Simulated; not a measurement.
# Pb_Ag in AgCl (Fm-3m), charge +1

How does the lattice of AgCl (Fm-3m) respond to Pb_Ag at charge +1, and which states lie at the filling edge? The model is a cell of 54 host atoms with 1 Ag taken out and 1 Pb put in.

Program: an electronic-structure code. Level of theory: plane-wave PAW DFT, r2SCAN; relaxation and single points of a defect supercell at fixed charge in a uniform background. Results are calculated unless marked as measured.

### 1. The structure

The cell holds 54 atoms: 26 Ag, 27 Cl and 1 Pb. Cell: a = 11.763 Å, b = 11.763 Å, c = 11.763 Å, α = 60.0°, β = 60.0°, γ = 60.0°. It derives from AgCl (space group Fm-3m). Nearest the centre at fractional (0.667, 0.667, 0.333): Pb51 at 0.00 Å, Cl28 at 2.77 Å, Cl44 at 2.77 Å, Cl32 at 2.77 Å, Cl50 at 2.77 Å, Cl46 at 2.77 Å, Cl34 at 2.77 Å, Ag47 at 3.92 Å. The cell carries charge +1.

Known beforehand: the electronic dielectric constant, 5.33, and the static one, 16.41, computed on the host (DFPT, PBEsol, on the r2SCAN cell), and a cell off the functional's own equilibrium shifts the ionic part.

The cell's shortest repeat is 11.8 Å.

### 2. Geometry, r2SCAN

Each atom starts 0.05 Å or so off its site in a random direction: a symmetric start keeps its symmetry, and would miss off-centre moves and Jahn–Teller distortions. Forces are taken at one point at (¼, ¼, ¼). The cell holds 1 electron fewer than the neutral one, with a uniform background that keeps it neutral on the whole.

qp1.relax/input.yaml reads:

```yaml
crystal:
  lattice:
    - [0.0, 8.317989, 8.317989]
    - [8.317989, 0.0, 8.317989]
    - [8.317989, 8.317989, 0.0]
  atoms:
    - { symbol: Ag, position: [0.0, 0.0, 0.0] }
    - { symbol: Cl, position: [0.16666667, 0.16666667, 0.16666667] }
    - { symbol: Ag, position: [0.0, 0.0, 0.33333333] }
    - { symbol: Cl, position: [0.16666667, 0.16666667, 0.5] }
    - { symbol: Ag, position: [0.0, 0.0, 0.66666667] }
    - { symbol: Cl, position: [0.16666667, 0.16666667, 0.83333333] }
    - { symbol: Ag, position: [0.0, 0.33333333, 0.0] }
    - { symbol: Cl, position: [0.16666667, 0.5, 0.16666667] }
    - { symbol: Ag, position: [0.0, 0.33333333, 0.33333333] }
    - { symbol: Cl, position: [0.16666667, 0.5, 0.5] }
    - { symbol: Ag, position: [0.0, 0.33333333, 0.66666667] }
    - { symbol: Cl, position: [0.16666667, 0.5, 0.83333333] }
    - { symbol: Ag, position: [0.0, 0.66666667, 0.0] }
    - { symbol: Cl, position: [0.16666667, 0.83333333, 0.16666667] }
    - { symbol: Ag, position: [0.0, 0.66666667, 0.33333333] }
    - { symbol: Cl, position: [0.16666667, 0.83333333, 0.5] }
    - { symbol: Ag, position: [0.0, 0.66666667, 0.66666667] }
    - { symbol: Cl, position: [0.16666667, 0.83333333, 0.83333333] }
    - { symbol: Ag, position: [0.33333333, 0.0, 0.0] }
    - { symbol: Cl, position: [0.5, 0.16666667, 0.16666667] }
    - { symbol: Ag, position: [0.33333333, 0.0, 0.33333333] }
    - { symbol: Cl, position: [0.5, 0.16666667, 0.5] }
    - { symbol: Ag, position: [0.33333333, 0.0, 0.66666667] }
    - { symbol: Cl, position: [0.5, 0.16666667, 0.83333333] }
    - { symbol: Ag, position: [0.33333333, 0.33333333, 0.0] }
    - { symbol: Cl, position: [0.5, 0.5, 0.16666667] }
    - { symbol: Ag, position: [0.33333333, 0.33333333, 0.33333333] }
    - { symbol: Cl, position: [0.5, 0.5, 0.5] }
    - { symbol: Ag, position: [0.33333333, 0.33333333, 0.66666667] }
    - { symbol: Cl, position: [0.5, 0.5, 0.83333333] }
    - { symbol: Ag, position: [0.33333333, 0.66666667, 0.0] }
    - { symbol: Cl, position: [0.5, 0.83333333, 0.16666667] }
    - { symbol: Ag, position: [0.33333333, 0.66666667, 0.33333333] }
    - { symbol: Cl, position: [0.5, 0.83333333, 0.5] }
    - { symbol: Ag, position: [0.33333333, 0.66666667, 0.66666667] }
    - { symbol: Cl, position: [0.5, 0.83333333, 0.83333333] }
    - { symbol: Ag, position: [0.66666667, 0.0, 0.0] }
    - { symbol: Cl, position: [0.83333333, 0.16666667, 0.16666667] }
    - { symbol: Ag, position: [0.66666667, 0.0, 0.33333333] }
    - { symbol: Cl, position: [0.83333333, 0.16666667, 0.5] }
    - { symbol: Ag, position: [0.66666667, 0.0, 0.66666667] }
    - { symbol: Cl, position: [0.83333333, 0.16666667, 0.83333333] }
    - { symbol: Ag, position: [0.66666667, 0.33333333, 0.0] }
    - { symbol: Cl, position: [0.83333333, 0.5, 0.16666667] }
    - { symbol: Ag, position: [0.66666667, 0.33333333, 0.33333333] }
    - { symbol: Cl, position: [0.83333333, 0.5, 0.5] }
    - { symbol: Ag, position: [0.66666667, 0.33333333, 0.66666667] }
    - { symbol: Cl, position: [0.83333333, 0.5, 0.83333333] }
    - { symbol: Ag, position: [0.66666667, 0.66666667, 0.0] }
    - { symbol: Cl, position: [0.83333333, 0.83333333, 0.16666667] }
    - { symbol: Pb, position: [0.66666667, 0.66666667, 0.33333333] }
    - { symbol: Cl, position: [0.83333333, 0.83333333, 0.5] }
    - { symbol: Ag, position: [0.66666667, 0.66666667, 0.66666667] }
    - { symbol: Cl, position: [0.83333333, 0.83333333, 0.83333333] }
  host:
    repeats: [3, 3, 3]
    atoms:
      - { symbol: Ag, position: [0.0, 0.0, 0.0] }
      - { symbol: Cl, position: [0.5, 0.5, 0.5] }
total_charge: 1
basis:
  ecutwfc: 500
  xc_grid: 2
hamiltonian:
  xc: r2scan
  pseudopotentials: { kind: paw, paw: { folder: soft_1 } }
kpoints:
  mp_grid: { grid: [1, 1, 1], shift: [0.25, 0.25, 0.25] }
scf:
  occupations: { method: fixed }
  max_iter: 80
output:
  forces: true
  charged_corrections:
    epsilon: 5.33
    static_epsilon: 16.41
    defect_position: [0.666667, 0.666667, 0.333333]
relax:
  f_tol: 0.02
  max_steps: 80
  random_displacement: { amplitude: 0.05, seed: 3585 }
checkpoint:
  write: "../qp1.relax.run"
  compress: false
  write_wavefunctions: true
  write_every: 100000
```

Started as:

```sh
dft run input.yaml --threads 8 --pin off --max-ram 15073MiB --backend cpu --events-out ev --progress --plain --runs-dir out
```

Numbers of over 12 decimals in the logs are rounded to 6 here.

What it wrote:

```text
[... repeated set-up lines and file paths are left out, and long positions are rounded to six places ...]
Engine: dft, aarch64-unknown-linux-gnu
Pseudopotentials: kind: paw
Pseudopotential: Ag, paw, valence charge 19, recommended cutoff 500 eV (meta_gga), soft_1/Ag.paw
Pseudopotential: Cl, paw, valence charge 7, recommended cutoff 500 eV (meta_gga), soft_1/Cl.paw
Pseudopotential: Pb, paw, valence charge 14, recommended cutoff 500 eV (meta_gga), soft_1/Pb.paw
Functional definition: r2SCAN
  parameter k0 = 0.174
  parameter k1 = 0.065
  parameter a1 = 4.9479
  exchange = r2scan_x(k0 = k0, k1 = k1, a1 = a1)
  correlation = r2scan_c
Crystal: 54 atoms, lattice volume = 1151.026 Å³
Basis set: ecut = 500 eV, 29123 PW (Γ), exchange–correlation on 180×180×180 points (8 copies of the dense FFT grid, shifted against one another)
Bands: 418, of which v1, the nominal top of the filled ones, is band 348 counted from 1 (347 counted from 0)
Symmetry: 1 space group operations
k-points: 1
Non-local potential: Ag, projectors of the file, l = 0: 3, l = 1: 2, l = 2: 2, l = 3: 1
Non-local potential: Cl, projectors of the file, l = 0: 2, l = 1: 2, l = 2: 1
Non-local potential: Pb, projectors of the file, l = 0: 2, l = 1: 2, l = 2: 2, l = 3: 1
PAW form: soft (Blöchl's): semilocal exchange-correlation on the pseudo side does not see the compensation charge
PAW frozen core: Ag, regenerated for the run's functional (the file was generated under x = pbe(κ = 0.804, μ = 0.219515), c = pbe(β = 0.066725))
PAW frozen core: Cl, regenerated for the run's functional (the file was generated under x = pbe(κ = 0.804, μ = 0.219515), c = pbe(β = 0.066725))
PAW frozen core: Pb, regenerated for the run's functional (the file was generated under x = pbe(κ = 0.804, μ = 0.219515), c = pbe(β = 0.066725))
PAW one-centre angular grid: Ag, 590 points (default); XC on 160 Gauss nodes
PAW one-centre angular grid: Cl, 302 points (default); XC on 160 Gauss nodes
PAW one-centre angular grid: Pb, 590 points (default); XC on 160 Gauss nodes
Initial density: superposition of atomic densities (chi_scale 0.1, normalization cell, long waves kept (reshape's long-wave potential 0.21 eV rms))
Initial wavefunctions: pseudopotential atomic-orbital guess
Functional: x = r2scan, c = r2scan; τ floored in thin density (d = 2e-4 eV/Å³)
SCF iter   1: F=—  HF=-238947.448757 eV  |F-HF|=—  |Δ(HF+E_count)|=         —  Δρ=6.83e-2  dr2=6.97e1  dr2_τ=8.35e-1  ethr=3.10e-3  ⟨swp⟩=5.0  Hψ=1159  notcnv=0  defer=65
preconditioner: auto → Resta (q_TF=auto, 2.509 Å⁻¹)  ε∞=5.4  [insulator: Δε(μ)=1.473 eV  Ē_g=11.533 eV  n_scr=330 (ndim 8)  ℏωp=24.2 eV  f_vac=0.010  ε∞_Penn≈5.4]
SCF iter   2: F=—  HF=-238926.297044 eV  |F-HF|=—  |Δ(HF+E_count)|=    2.12e1  Δρ=1.86e-2  dr2=6.36e0  dr2_τ=7.38e-1  ethr=3.10e-3  ⟨swp⟩=3.0  Hψ=796  notcnv=0  defer=65
SCF iter   3: F=—  HF=-238925.185536 eV  |F-HF|=—  |Δ(HF+E_count)|=    1.11e0  Δρ=8.23e-3  dr2=8.69e-1  dr2_τ=2.25e-2  ethr=9.14e-4  ⟨swp⟩=3.0  Hψ=603  notcnv=0  defer=68
SCF iter   4: F=—  HF=-238925.169701 eV  |F-HF|=—  |Δ(HF+E_count)|=   1.58e-2  Δρ=1.80e-3  dr2=4.54e-2  dr2_τ=4.03e-3  ethr=1.25e-4  ⟨swp⟩=3.0  Hψ=682  notcnv=0  defer=68
SCF iter   5: F=—  HF=-238925.168547 eV  |F-HF|=—  |Δ(HF+E_count)|=   1.15e-3  Δρ=4.98e-4  dr2=3.90e-3  dr2_τ=2.93e-4  ethr=6.53e-6  ⟨swp⟩=3.0  Hψ=709  notcnv=0  defer=68
SCF iter   6: F=—  HF=-238925.171779 eV  |F-HF|=—  |Δ(HF+E_count)|=   3.23e-3  Δρ=1.18e-4  dr2=1.80e-4  dr2_τ=1.27e-5  ethr=5.61e-7  ⟨swp⟩=3.0  Hψ=806  notcnv=0  defer=68
SCF iter   7: F=—  HF=-238925.171834 eV  |F-HF|=—  |Δ(HF+E_count)|=   5.53e-5  Δρ=4.59e-5  dr2=2.49e-5  dr2_τ=1.48e-6  ethr=2.58e-8  ⟨swp⟩=2.0  Hψ=698  notcnv=0  defer=68
SCF iter   8: F=-238925.171830 eV  HF=-238925.171833 eV  |F-HF|=2.88e-6  |Δ(HF+E_count)|=   1.58e-6  Δρ=2.19e-5  dr2=5.10e-6  dr2_τ=3.35e-7  ethr=1.44e-9  ⟨swp⟩=4.0  Hψ=1330  notcnv=0
SCF 1 converged in 8 iterations: F = -238925.171830 eV  dr2 = 5.10e-6
  greatest PAW one-centre occupation: 1.002 electrons in one spin orbital (limit 2), on the Ag atom at site 28 (counted from 0), in its partial waves of l = 0
relax step   1: F+E_penalty+E_count = -238925.17182978 eV  Δ(F+E_penalty+E_count) = +0.000e0 eV  max|allowed force component| = 8.182e-1 eV/Å  Δτ_max = 0.0000 Å  (8 SCF iters, dr2 threshold 1.00e-5 eV, accepted)
[... the SCF cycles and remarks between the steps are left out from here to the last step ...]
relax step   2: F+E_penalty+E_count = -238925.52030360 eV  Δ(F+E_penalty+E_count) = -3.485e-1 eV  max|allowed force component| = 3.261e-1 eV/Å  Δτ_max = 0.1959 Å  (6 SCF iters, dr2 threshold 4.18e-5 eV, accepted)
relax step   3: F+E_penalty+E_count = -238925.59985573 eV  Δ(F+E_penalty+E_count) = -7.955e-2 eV  max|allowed force component| = 1.085e-2 eV/Å  Δτ_max = 0.0762 Å  (6 SCF iters, dr2 threshold 6.65e-6 eV, accepted)
iter 1 solved again at ethr=5.91e-10 eV; its pass at ethr=3.10e-3 eV (dr2=4.11e-6 eV) is discarded
SCF iter   1: F=—  HF=-238925.599857 eV  |F-HF|=—  |Δ(HF+E_count)|=         —  Δρ=1.67e-5  dr2=4.11e-6  dr2_τ=2.07e-7  ethr=5.91e-10  ⟨swp⟩=1.0  Hψ=1090  notcnv=0  defer=62
SCF iter   2: F=—  HF=-238925.599857 eV  |F-HF|=—  |Δ(HF+E_count)|=   7.70e-8  Δρ=9.15e-6  dr2=1.74e-6  dr2_τ=3.68e-8  ethr=5.90e-10  ⟨swp⟩=3.0  Hψ=671  notcnv=0  defer=62
SCF iter   3: F=—  HF=-238925.599857 eV  |F-HF|=—  |Δ(HF+E_count)|=   2.92e-8  Δρ=3.93e-6  dr2=3.28e-7  dr2_τ=1.43e-8  ethr=2.50e-10  ⟨swp⟩=2.0  Hψ=597  notcnv=0  defer=62
SCF iter   4: F=-238925.599857 eV  HF=-238925.599857 eV  |F-HF|=2.91e-11  |Δ(HF+E_count)|=   2.38e-8  Δρ=8.35e-7  dr2=5.44e-9  dr2_τ=3.08e-10  ethr=1.44e-11  ⟨swp⟩=4.0  Hψ=1361  notcnv=0
SCF 4 converged in 4 iterations: F = -238925.599857 eV  dr2 = 5.44e-9
relax step   4: F+E_penalty+E_count = -238925.59985706 eV  Δ(F+E_penalty+E_count) = -1.326e-6 eV  max|allowed force component| = 1.087e-2 eV/Å  Δτ_max = 0.0000 Å  (4 SCF iters, accepted)
NSCF: frozen V_eff on 1 k-points
the band table was solved once a step of the walk had ended and its energy, with any forces and stress, was formed, with the checks that follow a solve (1706 applications of the Hamiltonian). They found nothing against the state; [...]
iter 1 solved again at ethr=1.00e-12 eV; its pass at ethr=3.10e-3 eV (dr2=5.44e-9 eV) is discarded
SCF iter   1: F=—  HF=-238925.599857 eV  |F-HF|=—  |Δ(HF+E_count)|=         —  Δρ=8.35e-7  dr2=5.44e-9  dr2_τ=3.09e-10  ethr=1.00e-12  ⟨swp⟩=2.0  Hψ=1508  notcnv=0
SCF iter   2: F=-238925.599857 eV  HF=-238925.599857 eV  |F-HF|=1.16e-10  |Δ(HF+E_count)|=  7.86e-10  Δρ=4.76e-7  dr2=2.45e-9  dr2_τ=7.56e-11  ethr=1.00e-12  ⟨swp⟩=2.0  Hψ=770  notcnv=0
SCF 5 converged in 2 iterations: F = -238925.599857 eV  dr2 = 2.45e-9
NSCF: frozen V_eff on 1 k-points
the band table was solved once a step of the walk had ended and its energy, with any forces and stress, was formed, with the checks that follow a solve (1158 applications of the Hamiltonian). They found nothing against the state; [...]
SCF converged after 2 iterations
Free energy (F): -238925.599857 eV
Harris-Foulkes:  -238925.599857 eV  (|F-HF|=1.16e-10)
Internal energy: -238925.599857 eV  (E = F + TS)
E sigma→0 (E₀):  -238925.599857 eV
Fermi energy:    7.781647 eV
--- Per-component energies (eV) ---
  E_band       = -9971.611563
  E_kinetic    = 16631.189158
  E_local      = -82250.353445  (includes V_loc(G=0)·N_el)
  E_nonlocal   = 2076.487876
  E_hartree    = 38131.869049
  E_xc         = -6867.519857
  E_vxc        = -9296.182366  (∫ρ·V_xc dr)
  E_paw        = -131932.849449  (= ΣΔE_a)
  E_vpaw       = -13994.961513  (= ΣTr[D̂ρ^β])
  E_aug_tail   = 0.004608  (compensation charges beyond the density's cutoff)
  E_vtau       = 598.466247  (kinetic-family band-sum trace: ∫τ·v_τ [+ j·A + Jᵃ·Aᵃ] dr)
  E_ewald      = -74698.468164
  E_core_change = -15.959632  (= ΣΔE_core)
  E_smearing   = -0.000000  (= −TS)
  E_closure    = -0.000000  (closes the sum)
  E_deformation_potential = 14.213713  (in the stress; not in F)
  Σ components = -238925.599857   (vs F -238925.599857, Δ=0.00e0)
--- Forces (eV/Å), atoms counted from 1 ---
  atom   1  Ag    -0.00445202    -0.00530656     0.00022104
  atom   2  Cl    -0.00039776     0.00099272     0.00274201
  [... 25 atoms left out ...]
  atom  28  Cl     0.00520502     0.01089128    -0.00022883
  [... 3 atoms left out ...]
  atom  32  Cl     0.00552814     0.00066976     0.00525269
  [... 1 atom left out ...]
  atom  34  Cl    -0.00212443    -0.00059827    -0.00467523
  atom  35  Ag     0.00625212    -0.00126786    -0.00867314
  [... 8 atoms left out ...]
  atom  44  Cl    -0.00316787     0.00257769     0.00490357
  [... 1 atom left out ...]
  atom  46  Cl    -0.00267575     0.00369256    -0.00567202
  atom  47  Ag    -0.00043875     0.00529787    -0.00593204
  [... 2 atoms left out ...]
  atom  50  Cl    -0.00380165    -0.00456443     0.00489196
  atom  51  Pb    -0.00032616     0.00121770     0.00187090
  [... 1 atom left out ...]
  atom  53  Ag     0.00454685     0.00241044    -0.00321556
  [... 1 atom left out ...]
  max |Σ_I F_I| component: 1.82e-3 eV/Å
--- Charged-cell corrections in eV (Makov–Payne, q = +1.000 e, ε = 16.410) ---
  F (periodic)     = -238925.599857  (uncorrected; the corrections below are reported, never added to it)
  E_corr1          = +0.120918  (monopole, q²α_M/2εL)
  F Makov-Payne    = -238925.478939  (F + E_corr1; no measured alignment; for a localised charge, not one spread in a band: unchecked)
  no potential alignment in this run, which stands beside a crystal: run the host's input off dft write-host-input, and read the two finished runs by dft place-levels (neither reads a slab, a wire or a sheet, whose cell leaves a vacuum)
--- Band table (eV) ---
  k-point 0: bands = ["-84.2495", "-84.2485", "-84.2484", "-84.2482", [... 410 left out ...] "16.4204", "16.5018", "16.5098", "16.5353"]
--- Relaxed structure (4 steps of the walk, 4 accepted, 0 SCFs on fresh bases) ---
  F+E_penalty+E_count = -238925.59985706 eV   max|allowed force component| = 1.087e-2 eV/Å
  atoms:
    - { symbol: Ag, position: [0.002931, 0.002389, -0.001865] }
    - { symbol: Cl, position: [0.165553, 0.165741, 0.165132] }
    [... 25 atoms left out ...]
    - { symbol: Cl, position: [0.493956, 0.494416, 0.504824] }
    [... 3 atoms left out ...]
    - { symbol: Cl, position: [0.494272, 0.838700, 0.160930] }
    [... 1 atom left out ...]
    - { symbol: Cl, position: [0.494022, 0.839451, 0.504840] }
    - { symbol: Ag, position: [0.326557, 0.666426, 0.673560] }
    [... 8 atoms left out ...]
    - { symbol: Cl, position: [0.838244, 0.494156, 0.162105] }
    [... 1 atom left out ...]
    - { symbol: Cl, position: [0.838340, 0.494510, 0.504842] }
    - { symbol: Ag, position: [0.666835, 0.326241, 0.673344] }
    [... 2 atoms left out ...]
    - { symbol: Cl, position: [0.838178, 0.838068, 0.161647] }
    - { symbol: Pb, position: [0.665706, 0.666652, 0.333538] }
    [... 1 atom left out ...]
    - { symbol: Ag, position: [0.666378, 0.666398, 0.673057] }
    [... 1 atom left out ...]
```

Wall time 3.3 min (8 threads of Arm Neoverse N1, shared host); peak memory 4 GiB; 23 min of CPU time.

The steps of the relaxation:

```
step  energy less that of the first step (eV)  largest force component (eV/Å)
   1                                   0.0000                          0.8182
   2                                  -0.3485                          0.3261
   3                                  -0.4280                          0.0109
   4                                  -0.4280                          0.0109
```

The atoms that moved most (Å, from the sites as typed, ahead of the random displacement, the mean shift of all atoms taken out):

```
atom      dx      dy      dz  length
Cl34   0.094  -0.009   0.005   0.095
Cl32   0.000  -0.095   0.001   0.095
Cl28  -0.003  -0.009  -0.092   0.093
Ag13  -0.060   0.003   0.059   0.084
Cl50   0.001  -0.001   0.084   0.084
Cl44  -0.083   0.004  -0.004   0.083
Cl46  -0.002   0.083   0.000   0.083
Ag21   0.056  -0.061   0.004   0.083
```

The largest force component ends at 0.0109 eV/Å, within the tolerance of 0.02 eV/Å. The energy fell by 0.43 eV, counted from the randomly displaced start.

Neighbours of Pb51 at the end:

```csv
atom,distance (Å)
Cl50,2.860
Cl44,2.861
Cl46,2.861
Cl28,2.861
Cl32,2.862
Cl34,2.862
Ag33,3.991
Ag35,3.995
Ag49,3.996
Ag39,3.996
Ag21,3.996
Ag53,3.996
Ag45,3.996
Ag15,4.000
Ag37,4.000
Ag47,4.001
```

(Continued in part 2 of 2.)

[Logs are printed without paths, hosts, clocks, repeated set-up lines and the standing remarks that a program may print on its own settings, such as how far it seeks lower states.]

[Hosts, paths, dates, database ids (printed as entryN), source tags and the programs' standing remarks are cut or masked in the printed files.]

[A defect's name tells the site on which it was built; relaxed atoms can leave that site.]

[For some hosts the program warned that the k-mesh of the response run may be too coarse for force constants and the static dielectric constant; such warnings are not shown here.]
